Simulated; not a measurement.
# Li_Si (−2) in a 108-atom cell of SiC (P6_3mc)

One charge state (−2) of a substitutional impurity in SiC (P6_3mc), run in a cell of 108 host atoms with 1 Si taken out and 1 Li put in.

Main program and level: unnamed code; plane-wave PAW DFT, r2SCAN; relaxation and single points of a defect supercell at fixed charge in a uniform background.

### Step 1. Set-up

The cell holds 108 atoms: 53 Si, 54 C and 1 Li. Its edges and angles: a = 9.236 Å, b = 9.236 Å, c = 15.108 Å, α = 90.0°, β = 90.0°, γ = 120.0°. It derives from SiC (space group P6_3mc). Nearest the centre at fractional (0.667, 0.667, 0.500): Li101 at 0.00 Å, C71 at 1.89 Å, C107 at 1.89 Å, C59 at 1.89 Å, C104 at 1.89 Å, Si77 at 3.08 Å, Si53 at 3.08 Å, Si5 at 3.08 Å. The cell carries charge −2.

Screening for the image-charge correction: ε∞ = (7.09, 7.09, 7.35), ε0 = (10.43, 10.43, 10.95), computed on the host (DFPT, PBEsol, on the r2SCAN cell), and a cell off the functional's own equilibrium shifts the ionic part.

The cell's shortest repeat is 9.2 Å.

The total moment is held at 1 μB.

### Step 2. Relaxing the atoms, r2SCAN

Each atom starts 0.05 Å or so off its site in a random direction: a symmetric start keeps its symmetry, and would miss off-centre moves and Jahn–Teller distortions. Forces are taken at one point at (¼, ¼, ¼). The cell holds 2 electrons more than the neutral one, with a uniform background that keeps it neutral on the whole. The electron count is odd, so at least one spin is unpaired; this run locks the moment at 1 μB.

The input, qm2_M1.relax/input.yaml:

```yaml
crystal:
  lattice:
    - [9.23599493, 0.0, 0.0]
    - [-4.61799746, 7.99860624, 0.0]
    - [0.0, 0.0, 15.1078644]
  atoms:
    - { symbol: Si, position: [0.11111111, 0.22222222, 0.8329854] }
    - { symbol: Si, position: [0.22222222, 0.11111111, 0.3329854] }
[... 2 atom lines left out ...]
    - { symbol: Si, position: [0.0, 0.0, 0.49972248] }
[... 2 atom lines left out ...]
    - { symbol: C, position: [0.0, 0.0, 0.37436694] }
[... 2 atom lines left out ...]
    - { symbol: C, position: [0.22222222, 0.11111111, 0.54152848] }
[... 2 atom lines left out ...]
    - { symbol: Si, position: [0.22222222, 0.44444444, 0.3329854] }
    - { symbol: Si, position: [0.22222222, 0.44444444, 0.66650102] }
[... 7 atom lines left out ...]
    - { symbol: C, position: [0.22222222, 0.44444444, 0.54152848] }
[... 5 atom lines left out ...]
    - { symbol: Si, position: [0.0, 0.66666667, 0.49972248] }
[... 2 atom lines left out ...]
    - { symbol: C, position: [0.0, 0.66666667, 0.37436694] }
    - { symbol: C, position: [0.11111111, 0.88888889, 0.70799668] }
[... 1 atom line left out ...]
    - { symbol: C, position: [0.22222222, 0.77777778, 0.54152848] }
[... 5 atom lines left out ...]
    - { symbol: Si, position: [0.33333333, 0.0, 0.49972248] }
[... 3 atom lines left out ...]
    - { symbol: C, position: [0.44444444, 0.22222222, 0.70799668] }
[... 1 atom line left out ...]
    - { symbol: C, position: [0.55555556, 0.11111111, 0.54152848] }
[... 2 atom lines left out ...]
    - { symbol: Si, position: [0.55555556, 0.44444444, 0.3329854] }
    - { symbol: Si, position: [0.55555556, 0.44444444, 0.66650102] }
[... 1 atom line left out ...]
    - { symbol: Si, position: [0.33333333, 0.33333333, 0.49972248] }
[... 2 atom lines left out ...]
    - { symbol: C, position: [0.33333333, 0.33333333, 0.37436694] }
    - { symbol: C, position: [0.44444444, 0.55555556, 0.70799668] }
    - { symbol: C, position: [0.55555556, 0.44444444, 0.20799668] }
    - { symbol: C, position: [0.55555556, 0.44444444, 0.54152848] }
[... 2 atom lines left out ...]
    - { symbol: Si, position: [0.55555556, 0.77777778, 0.3329854] }
    - { symbol: Si, position: [0.55555556, 0.77777778, 0.66650102] }
[... 1 atom line left out ...]
    - { symbol: Si, position: [0.33333333, 0.66666667, 0.49972248] }
[... 2 atom lines left out ...]
    - { symbol: C, position: [0.33333333, 0.66666667, 0.37436694] }
    - { symbol: C, position: [0.44444444, 0.88888889, 0.70799668] }
    - { symbol: C, position: [0.55555556, 0.77777778, 0.20799668] }
    - { symbol: C, position: [0.55555556, 0.77777778, 0.54152848] }
[... 2 atom lines left out ...]
    - { symbol: Si, position: [0.88888889, 0.11111111, 0.3329854] }
    - { symbol: Si, position: [0.88888889, 0.11111111, 0.66650102] }
[... 1 atom line left out ...]
    - { symbol: Si, position: [0.66666667, 0.0, 0.49972248] }
[... 2 atom lines left out ...]
    - { symbol: C, position: [0.66666667, 0.0, 0.37436694] }
[... 2 atom lines left out ...]
    - { symbol: C, position: [0.88888889, 0.11111111, 0.54152848] }
[... 2 atom lines left out ...]
    - { symbol: Si, position: [0.88888889, 0.44444444, 0.3329854] }
    - { symbol: Si, position: [0.88888889, 0.44444444, 0.66650102] }
[... 1 atom line left out ...]
    - { symbol: Si, position: [0.66666667, 0.33333333, 0.49972248] }
[... 2 atom lines left out ...]
    - { symbol: C, position: [0.66666667, 0.33333333, 0.37436694] }
    - { symbol: C, position: [0.77777778, 0.55555556, 0.70799668] }
[... 1 atom line left out ...]
    - { symbol: C, position: [0.88888889, 0.44444444, 0.54152848] }
[... 2 atom lines left out ...]
    - { symbol: Si, position: [0.88888889, 0.77777778, 0.3329854] }
    - { symbol: Si, position: [0.88888889, 0.77777778, 0.66650102] }
[... 1 atom line left out ...]
    - { symbol: Li, position: [0.66666667, 0.66666667, 0.49972248] }
[... 2 atom lines left out ...]
    - { symbol: C, position: [0.66666667, 0.66666667, 0.37436694] }
    - { symbol: C, position: [0.77777778, 0.88888889, 0.70799668] }
    - { symbol: C, position: [0.88888889, 0.77777778, 0.20799668] }
    - { symbol: C, position: [0.88888889, 0.77777778, 0.54152848] }
    - { symbol: C, position: [0.77777778, 0.88888889, 0.04152848] }
  host:
    repeats: [3, 3, 1]
    atoms:
      - { symbol: Si, position: [0.33333333, 0.66666667, 0.8329854] }
      - { symbol: Si, position: [0.66666667, 0.33333333, 0.3329854] }
      # ... 10 more atoms of the perfect host
total_charge: -2
basis:
  ecutwfc: 500
  xc_grid: 2
hamiltonian:
  xc: r2scan
  pseudopotentials: { kind: paw, paw: { folder: soft_1 } }
kpoints:
  mp_grid: { grid: [1, 1, 1], shift: [0.25, 0.25, 0.25] }
magnetization:
  spin_polarized: true
  initial_magnetization: 1
  spin_locking: { lock_magnetization: hard }
scf:
  occupations: { method: fixed }
  max_iter: 60
output:
  forces: true
  charged_corrections:
    epsilon: [7.09, 7.09, 7.35]
    static_epsilon: [10.43, 10.43, 10.95]
    defect_position: [0.666667, 0.666667, 0.499722]
relax:
  f_tol: 0.02
  max_steps: 80
  random_displacement: { amplitude: 0.05, seed: 141 }
checkpoint:
  write: "../qm2_M1.relax.run"
  compress: false
  write_wavefunctions: true
  write_every: 100000
```

On the command line:

```bash
$ dft run input.yaml --threads 4 --pin off --max-ram 15073MiB --backend cpu --events-out ev --progress --plain --runs-dir out
```

Numbers of over 12 decimals in the logs are rounded to 6 here.

Output:

```text
[... repeated set-up lines and file paths are left out, and long positions are rounded to six places ...]
Warning: This run holds its total moment fixed (magnetization.spin_locking.lock_magnetization: hard) and mixes its density by anderson or broyden (scf.mixing.algorithm, typed or taken by auto). [...]
Engine: dft, aarch64-unknown-linux-gnu
Pseudopotentials: kind: paw
Pseudopotential: Si, paw, valence charge 4, recommended cutoff 500 eV (meta_gga), soft_1/Si.paw
Pseudopotential: C, paw, valence charge 4, recommended cutoff 500 eV (meta_gga), soft_1/C.paw
Pseudopotential: Li, paw, valence charge 3, recommended cutoff 500 eV (meta_gga), soft_1/Li.paw
Functional definition: r2SCAN
  parameter k0 = 0.174
  parameter k1 = 0.065
  parameter a1 = 4.9479
  exchange = r2scan_x(k0 = k0, k1 = k1, a1 = a1)
  correlation = r2scan_c
Crystal: 108 atoms, lattice volume = 1116.095 Å³
Basis set: ecut = 500 eV, 28399 PW (Γ), exchange–correlation on 144×144×240 points (8 copies of the dense FFT grid, shifted against one another)
Bands: 325, of which v1, the nominal top of the filled ones, is band 217 counted from 1 (216 counted from 0)
Symmetry: 1 space group operations
k-points: 1
Non-local potential: Si, projectors of the file, l = 0: 2, l = 1: 2, l = 2: 1
Non-local potential: C, projectors of the file, l = 0: 2, l = 1: 2, l = 2: 1
Non-local potential: Li, projectors of the file, l = 0: 3, l = 1: 2, l = 2: 1
PAW form: soft (Blöchl's): semilocal exchange-correlation on the pseudo side does not see the compensation charge
PAW frozen core: Si, regenerated for the run's functional (the file was generated under x = pbe(κ = 0.804, μ = 0.219515), c = pbe(β = 0.066725))
PAW frozen core: C, regenerated for the run's functional (the file was generated under x = pbe(κ = 0.804, μ = 0.219515), c = pbe(β = 0.066725))
PAW one-centre angular grid: Si, 302 points (default); XC on 160 Gauss nodes
PAW one-centre angular grid: C, 302 points (default); XC on 219 of its mesh's 2255 points in the sphere
PAW one-centre angular grid: Li, 302 points (default); XC on 295 of its mesh's 2161 points in the sphere
Initial density: superposition of atomic densities (chi_scale 0.1, normalization cell, long waves kept (reshape's long-wave potential 0.22 eV rms))
Starting moments: Σ|m| = 1 μB on 108 of 108 sites
Initial wavefunctions: pseudopotential atomic-orbital guess
Functional: x = r2scan, c = r2scan; τ floored in thin density (d = 2e-4 eV/Å³)
SCF iter   1: F=—  HF=-47745.744017 eV  |F-HF|=—  |Δ(HF+E_count)|=         —  Δρ=7.15e-2 (↑7.15e-2 ↓7.07e-2)  dr2=3.04e2  dr2_τ=7.41e0  dr2_m=9.73e-3  M=1.000 μB ∫|m|=1.004 μB  β_m=1.20  ethr=3.10e-3  ⟨swp⟩=5.0  Hψ=2214  notcnv=0  defer=210
preconditioner: auto → Resta (q_TF=auto, 2.330 Å⁻¹)  ε∞=3.8  [insulator: Δε(μ)=0.100 eV  Ē_g=13.684 eV  n_scr=244 (ndim 8)  ℏωp=23.1 eV  f_vac=0.000  ε∞_Penn≈3.8]
spin=Collinear: Resta preconditioning applied to the charge; magnetization (m = ρ↑ − ρ↓) channel mixes plain (no charge-response kernel on spin).
SCF iter   2: F=—  HF=-47688.155552 eV  |F-HF|=—  |Δ(HF+E_count)|=    5.76e1  Δρ=4.14e-2 (↑4.13e-2 ↓4.14e-2)  dr2=9.50e1  dr2_τ=4.07e-1  dr2_m=7.95e-2  M=1.000 μB ∫|m|=1.255 μB  β_m=1.20  ethr=3.10e-3  ⟨swp⟩=3.0  Hψ=1113  notcnv=0  defer=210  κ⁻¹=1.0e0(r=1)
SCF iter   3: F=—  HF=-47670.781768 eV  |F-HF|=—  |Δ(HF+E_count)|=    1.74e1  Δρ=1.65e-2 (↑1.65e-2 ↓1.63e-2)  dr2=8.86e0  dr2_τ=4.80e-2  dr2_m=4.06e-2  M=1.000 μB ∫|m|=1.492 μB  β_m=1.20  ethr=3.10e-3  ⟨swp⟩=3.5  Hψ=1112  notcnv=0  defer=212  κ⁻¹=6.7e-2(r=2)
SCF iter   4: F=—  HF=-47671.586993 eV  |F-HF|=—  |Δ(HF+E_count)|=   8.05e-1  Δρ=1.09e-2 (↑1.05e-2 ↓1.09e-2)  dr2=3.03e0  dr2_τ=1.72e-2  dr2_m=2.37e-2  M=1.000 μB ∫|m|=1.328 μB  β_m=1.20  ethr=2.05e-3  ⟨swp⟩=3.0  Hψ=1031  notcnv=0  defer=213  κ⁻¹=7.4e-3(r=3)
SCF iter   5: F=—  HF=-47671.977000 eV  |F-HF|=—  |Δ(HF+E_count)|=   3.90e-1  Δρ=5.73e-3 (↑5.18e-3 ↓5.73e-3)  dr2=1.09e0  dr2_τ=5.05e-3  dr2_m=1.00e-2  M=1.000 μB ∫|m|=1.236 μB  β_m=1.20  ethr=7.00e-4  ⟨swp⟩=2.0  Hψ=778  notcnv=0  defer=213  κ⁻¹=1.8e-3(r=4)
SCF iter   6: F=—  HF=-47672.004249 eV  |F-HF|=—  |Δ(HF+E_count)|=   2.72e-2  Δρ=2.15e-3 (↑2.15e-3 ↓1.84e-3)  dr2=1.34e-1  dr2_τ=1.74e-3  dr2_m=4.98e-3  M=1.000 μB ∫|m|=1.201 μB  β_m=1.20  ethr=2.52e-4  ⟨swp⟩=3.0  Hψ=1107  notcnv=0  defer=213  κ⁻¹=8.2e-4(r=5)
SCF iter   7: F=—  HF=-47672.060570 eV  |F-HF|=—  |Δ(HF+E_count)|=   5.63e-2  Δρ=4.04e-3 (↑1.00e-3 ↓4.04e-3)  dr2=4.24e-1  dr2_τ=4.45e-3  dr2_m=4.56e-2  M=1.000 μB ∫|m|=1.224 μB  β_m=1.20  ethr=3.09e-5  ⟨swp⟩=2.5  Hψ=882  notcnv=0  defer=213  κ⁻¹=3.5e-4(r=6)
SCF iter   8: F=—  HF=-47672.073113 eV  |F-HF|=—  |Δ(HF+E_count)|=   1.25e-2  Δρ=3.02e-3 (↑8.50e-4 ↓3.02e-3)  dr2=2.54e-1  dr2_τ=2.36e-3  dr2_m=2.35e-2  M=1.000 μB ∫|m|=1.222 μB  β_m=1.20  ethr=3.09e-5  ⟨swp⟩=3.0  Hψ=780  notcnv=0  defer=213  κ⁻¹=2.6e-5(r=7)
SCF iter   9: F=—  HF=-47672.073770 eV  |F-HF|=—  |Δ(HF+E_count)|=   6.57e-4  Δρ=5.94e-4 (↑5.77e-4 ↓5.94e-4)  dr2=1.13e-2  dr2_τ=1.10e-4  dr2_m=2.80e-4  M=1.000 μB ∫|m|=1.216 μB  β_m=1.20  ethr=3.09e-5  ⟨swp⟩=3.0  Hψ=998  notcnv=0  defer=213  κ⁻¹=1.5e-5(r=8)
SCF iter  10: F=—  HF=-47672.076410 eV  |F-HF|=—  |Δ(HF+E_count)|=   2.64e-3  Δρ=7.58e-4 (↑3.38e-4 ↓7.58e-4)  dr2=1.51e-2  dr2_τ=1.38e-4  dr2_m=1.27e-3  M=1.000 μB ∫|m|=1.220 μB  β_m=1.20  ethr=2.60e-6  ⟨swp⟩=3.0  Hψ=884  notcnv=0  defer=213  κ⁻¹=1.6e-5(r=8)
SCF iter  11: F=—  HF=-47672.076992 eV  |F-HF|=—  |Δ(HF+E_count)|=   5.83e-4  Δρ=6.33e-4 (↑2.85e-4 ↓6.33e-4)  dr2=1.15e-2  dr2_τ=9.14e-5  dr2_m=8.05e-4  M=1.000 μB ∫|m|=1.217 μB  β_m=1.20  ethr=2.60e-6  ⟨swp⟩=2.0  Hψ=776  notcnv=0  defer=213  κ⁻¹=5.7e-5(r=8)
SCF iter  12: F=—  HF=-47672.077177 eV  |F-HF|=—  |Δ(HF+E_count)|=   1.85e-4  Δρ=2.32e-4 (↑1.56e-4 ↓2.32e-4)  dr2=1.14e-3  dr2_τ=1.55e-5  dr2_m=1.16e-4  M=1.000 μB ∫|m|=1.212 μB  β_m=1.20  ethr=2.60e-6  ⟨swp⟩=3.0  Hψ=886  notcnv=0  defer=213  κ⁻¹=6.0e-5(r=8)
SCF iter  13: F=—  HF=-47672.076956 eV  |F-HF|=—  |Δ(HF+E_count)|=   2.21e-4  Δρ=1.71e-4 (↑1.05e-4 ↓1.71e-4)  dr2=7.14e-4  dr2_τ=6.98e-6  dr2_m=5.20e-5  M=1.000 μB ∫|m|=1.214 μB  β_m=1.20  ethr=2.63e-7  ⟨swp⟩=2.0  Hψ=982  notcnv=0  defer=206  κ⁻¹=5.0e-5(r=8)
SCF iter  14: F=—  HF=-47672.077060 eV  |F-HF|=—  |Δ(HF+E_count)|=   1.05e-4  Δρ=6.44e-5 (↑5.29e-5 ↓6.44e-5)  dr2=1.18e-4  dr2_τ=8.91e-7  dr2_m=4.25e-6  M=1.000 μB ∫|m|=1.214 μB  β_m=1.20  ethr=1.65e-7  ⟨swp⟩=2.5  Hψ=887  notcnv=0  defer=209  κ⁻¹=2.3e-5(r=8)
[...]
SCF iter   5: F=—  HF=-47676.703889 eV  |F-HF|=—  |Δ(HF+E_count)|=   4.30e-4  Δρ=1.24e-5 (↑1.24e-5 ↓1.21e-5)  dr2=4.15e-6  dr2_τ=4.97e-8  dr2_m=1.31e-7  M=1.000 μB ∫|m|=1.166 μB  β_m=1.20  ethr=9.70e-9  ⟨swp⟩=2.0  Hψ=820  notcnv=0  defer=206  κ⁻¹=3.0e-3(r=4)
SCF iter   6: F=—  HF=-47676.703890 eV  |F-HF|=—  |Δ(HF+E_count)|=   1.56e-6  Δρ=7.40e-6 (↑6.75e-6 ↓7.40e-6)  dr2=1.46e-6  dr2_τ=1.14e-8  dr2_m=3.74e-8  M=1.000 μB ∫|m|=1.166 μB  β_m=1.20  ethr=9.57e-10  ⟨swp⟩=2.0  Hψ=811  notcnv=0  defer=206  κ⁻¹=6.9e-4(r=5)
SCF iter   7: F=—  HF=-47676.703890 eV  |F-HF|=—  |Δ(HF+E_count)|=   2.99e-7  Δρ=4.57e-6 (↑4.49e-6 ↓4.57e-6)  dr2=6.55e-7  dr2_τ=3.18e-9  dr2_m=3.31e-9  M=1.000 μB ∫|m|=1.166 μB  β_m=1.20  ethr=3.38e-10  ⟨swp⟩=2.0  Hψ=792  notcnv=0  defer=206  κ⁻¹=2.2e-4(r=6)
SCF iter   8: F=—  HF=-47676.703891 eV  |F-HF|=—  |Δ(HF+E_count)|=   1.77e-7  Δρ=1.81e-6 (↑1.29e-6 ↓1.81e-6)  dr2=8.47e-8  dr2_τ=1.04e-9  dr2_m=5.81e-9  M=1.000 μB ∫|m|=1.166 μB  β_m=1.20  ethr=2.31e-11  ⟨swp⟩=3.0  Hψ=1916  notcnv=0  κ⁻¹=2.0e-5(r=7)
SCF iter   9: F=—  HF=-47676.703891 eV  |F-HF|=—  |Δ(HF+E_count)|=   2.41e-8  Δρ=8.13e-7 (↑6.36e-7 ↓8.13e-7)  dr2=2.36e-8  dr2_τ=1.52e-10  dr2_m=8.59e-10  M=1.000 μB ∫|m|=1.166 μB  β_m=1.20  ethr=1.96e-11  ⟨swp⟩=4.0  Hψ=1485  notcnv=0  κ⁻¹=9.5e-6(r=8)
SCF iter  10: F=-47676.703891 eV  HF=-47676.703891 eV  |F-HF|=1.37e-9  |Δ(HF+E_count)|=   7.90e-9  Δρ=2.96e-7 (↑2.82e-7 ↓2.96e-7)  dr2=2.48e-9  dr2_τ=2.05e-11  dr2_m=1.01e-10  M=1.000 μB ∫|m|=1.166 μB  ethr=5.45e-12  ⟨swp⟩=3.5  Hψ=1459  notcnv=0
SCF 6 converged in 10 iterations: F = -47676.703891 eV  dr2 = 2.48e-9
relax step   6: F+E_penalty+E_count = -47676.70389059 eV  Δ(F+E_penalty+E_count) = -1.792e-3 eV  max|allowed force component| = 1.923e-2 eV/Å  Δτ_max = 0.0055 Å  (10 SCF iters, accepted)
NSCF: frozen V_eff on 1 k-points
the band table was solved once a step of the walk had ended and its energy, with any forces and stress, was formed, with the checks that follow a solve (3521 applications of the Hamiltonian). They found nothing against the state; [...]
iter 1 solved again at ethr=1.00e-12 eV; its pass at ethr=3.10e-3 eV (dr2=2.47e-9 eV) is discarded
SCF iter   1: F=—  HF=-47676.703891 eV  |F-HF|=—  |Δ(HF+E_count)|=         —  Δρ=2.96e-7 (↑2.82e-7 ↓2.96e-7)  dr2=2.47e-9  dr2_τ=2.06e-11  dr2_m=1.02e-10  M=1.000 μB ∫|m|=1.166 μB  β_m=1.20  ethr=1.00e-12  ⟨swp⟩=2.0  Hψ=2120  notcnv=0
SCF iter   2: F=-47676.703891 eV  HF=-47676.703891 eV  |F-HF|=7.20e-10  |Δ(HF+E_count)|=  9.97e-10  Δρ=2.10e-7 (↑2.02e-7 ↓2.10e-7)  dr2=1.43e-9  dr2_τ=7.81e-12  dr2_m=1.09e-11  M=1.000 μB ∫|m|=1.166 μB  ethr=1.00e-12  ⟨swp⟩=2.5  Hψ=1092  notcnv=0
SCF 7 converged in 2 iterations: F = -47676.703891 eV  dr2 = 1.43e-9
NSCF: frozen V_eff on 1 k-points
the band table was solved once a step of the walk had ended and its energy, with any forces and stress, was formed, with the checks that follow a solve (2097 applications of the Hamiltonian). They found nothing against the state; [...]
SCF converged after 2 iterations
Stability not checked: this state was not tested for a lower state beside it, because the mixer in use, unlike msr1, does not test its closes by its own steps (another_mixer; see scf.mixing.algorithm and scf.lower_state_search)
Magnetization: 1.0000 μB (217.0000 up, 216.0000 down)
Absolute magnetization: 1.1673 μB (∫|ρ↑−ρ↓|, with the PAW one-centre terms)
Spin contamination: 0.0077 ħ² per cell (⟨S²⟩ above its minimum at these occupations)
Per-site moments (μB) at R_I (Å): [(5.1485356974734654e-8, 0.775188), (-4.1531007252281586e-5, 0.775173), (-7.135875740766187e-5, 0.776320), [... 105 left out ...]
Free energy (F): -47676.703891 eV
Harris-Foulkes:  -47676.703891 eV  (|F-HF|=7.20e-10)
Internal energy: -47676.703891 eV  (E = F + TS)
E sigma→0 (E₀):  -47676.703891 eV
Fermi energy:    9.988601 (↑ 9.898786, ↓ 9.988601) eV
--- Per-component energies (eV) ---
  E_band       = 1255.889834
  E_kinetic    = 7219.154997
  E_local      = -5285.247919  (includes V_loc(G=0)·N_el)
  E_nonlocal   = 2348.158797
  E_hartree    = 1778.381492
  E_xc         = -5454.929349
  E_vxc        = -6353.094803  (∫ρ·V_xc dr)
  E_paw        = -32983.000268  (= ΣΔE_a)
  E_vpaw       = -526.105232  (= ΣTr[D̂ρ^β])
  E_aug_tail   = 0.000927  (compensation charges beyond the density's cutoff)
  E_vtau       = 296.260080  (kinetic-family band-sum trace: ∫τ·v_τ [+ j·A + Jᵃ·Aᵃ] dr)
  E_ewald      = -15293.833824
  E_core_change = -5.388744  (= ΣΔE_core)
  E_smearing   = -0.000000  (= −TS)
  E_closure    = 0.000000  (closes the sum)
  E_deformation_potential = -36.005414  (in the stress; not in F)
  Σ components = -47676.703891   (vs F -47676.703891, Δ=0.00e0)
--- Forces (eV/Å), atoms counted from 1 ---
  atom   1  Si     0.00097045    -0.00102825    -0.00083884
  atom   2  Si    -0.00300948    -0.00366002    -0.00215922
  [... 2 atoms left out ...]
  atom   5  Si     0.00347070    -0.01549161     0.01080902
  [... 23 atoms left out ...]
  atom  29  Si    -0.01656504     0.01737117     0.01845257
  [... 23 atoms left out ...]
  atom  53  Si     0.00859270    -0.00217708     0.00847225
  [... 5 atoms left out ...]
  atom  59  C      0.00409087     0.00585184    -0.01054635
  [... 5 atoms left out ...]
  atom  65  Si    -0.00555170    -0.01162906    -0.00443828
  [... 5 atoms left out ...]
  atom  71  C     -0.00492458     0.00207563    -0.00088621
  [... 5 atoms left out ...]
  atom  77  Si     0.00881516     0.01300510    -0.00502158
  [... 23 atoms left out ...]
  atom 101  Li     0.00417638     0.00291831     0.00786366
  [... 2 atoms left out ...]
  atom 104  C     -0.00005066    -0.00011327    -0.00791096
  [... 2 atoms left out ...]
  atom 107  C     -0.00145403    -0.00712935    -0.01368171
  [... 1 atom left out ...]
  max |Σ_I F_I| component: 8.38e-2 eV/Å
--- Charged-cell corrections in eV (Makov–Payne, q = -2.000 e, ε = [10.430, 10.430, 10.950]) ---
  F (periodic)     = -47676.703891  (uncorrected; the corrections below are reported, never added to it)
  E_corr1          = +0.666091  (monopole, q²α_M/2ε̄L, of the cell on which ε is isotropic)
  F Makov-Payne    = -47676.037800  (F + E_corr1; no measured alignment; for a localised charge, not one spread in a band: unchecked)
  no potential alignment in this run, which stands beside a crystal: run the host's input off dft write-host-input, and read the two finished runs by dft place-levels (neither reads a slab, a wire or a sheet, whose cell leaves a vacuum)
--- Band table (eV) ---
  k-point 0 ↑: bands = ["-34.3089", "-6.6740", "-6.2605", "-6.2086", [... 317 left out ...] "17.9761", "18.0447", "18.0750", "18.1029"]
  k-point 0 ↓: bands = ["-34.2941", "-6.6716", "-6.2510", "-6.2035", [... 317 left out ...] "17.9819", "18.0505", "18.0861", "18.1106"]
--- Relaxed structure (6 steps of the walk, 6 accepted, 0 SCFs on fresh bases) ---
  F+E_penalty+E_count = -47676.70389059 eV   max|allowed force component| = 1.923e-2 eV/Å
  atoms:
    - { symbol: Si, position: [0.112823, 0.222011, 0.832282] }
    - { symbol: Si, position: [0.222499, 0.112527, 0.333846] }
    [... 2 atoms left out ...]
    - { symbol: Si, position: [-0.000660, -0.003795, 0.500740] }
    [... 23 atoms left out ...]
    - { symbol: Si, position: [-0.002919, 0.669651, 0.500655] }
    [... 23 atoms left out ...]
    - { symbol: Si, position: [0.338875, 0.335674, 0.500778] }
    [... 5 atoms left out ...]
    - { symbol: C, position: [0.548436, 0.430911, 0.545001] }
    [... 5 atoms left out ...]
    - { symbol: Si, position: [0.333996, 0.666504, 0.499241] }
    [... 5 atoms left out ...]
    - { symbol: C, position: [0.545160, 0.789816, 0.545891] }
    [... 5 atoms left out ...]
    - { symbol: Si, position: [0.668386, 0.000950, 0.499247] }
    [... 23 atoms left out ...]
    - { symbol: Li, position: [0.670541, 0.664050, 0.496475] }
    [... 2 atoms left out ...]
    - { symbol: C, position: [0.666297, 0.668776, 0.365239] }
    [... 2 atoms left out ...]
    - { symbol: C, position: [0.904163, 0.786627, 0.545007] }
    [... 1 atom left out ...]
```

It took 9.8 min on 4 threads of Arm Neoverse V1, shared host; peak memory 5.3 GiB; 39 min of CPU time.

[end of part 1 of 2]

[Logs are printed without paths, hosts, clocks, repeated set-up lines and the standing remarks that a program may print on its own settings, such as how far it seeks lower states.]

[Hosts, paths, dates, database ids (printed as entryN), source tags and the programs' standing remarks are cut or masked in the printed files.]

[A defect's name tells the site on which it was built; relaxed atoms can leave that site.]

[For some hosts the program warned that the k-mesh of the response run may be too coarse for force constants and the static dielectric constant; such warnings are not shown here.]
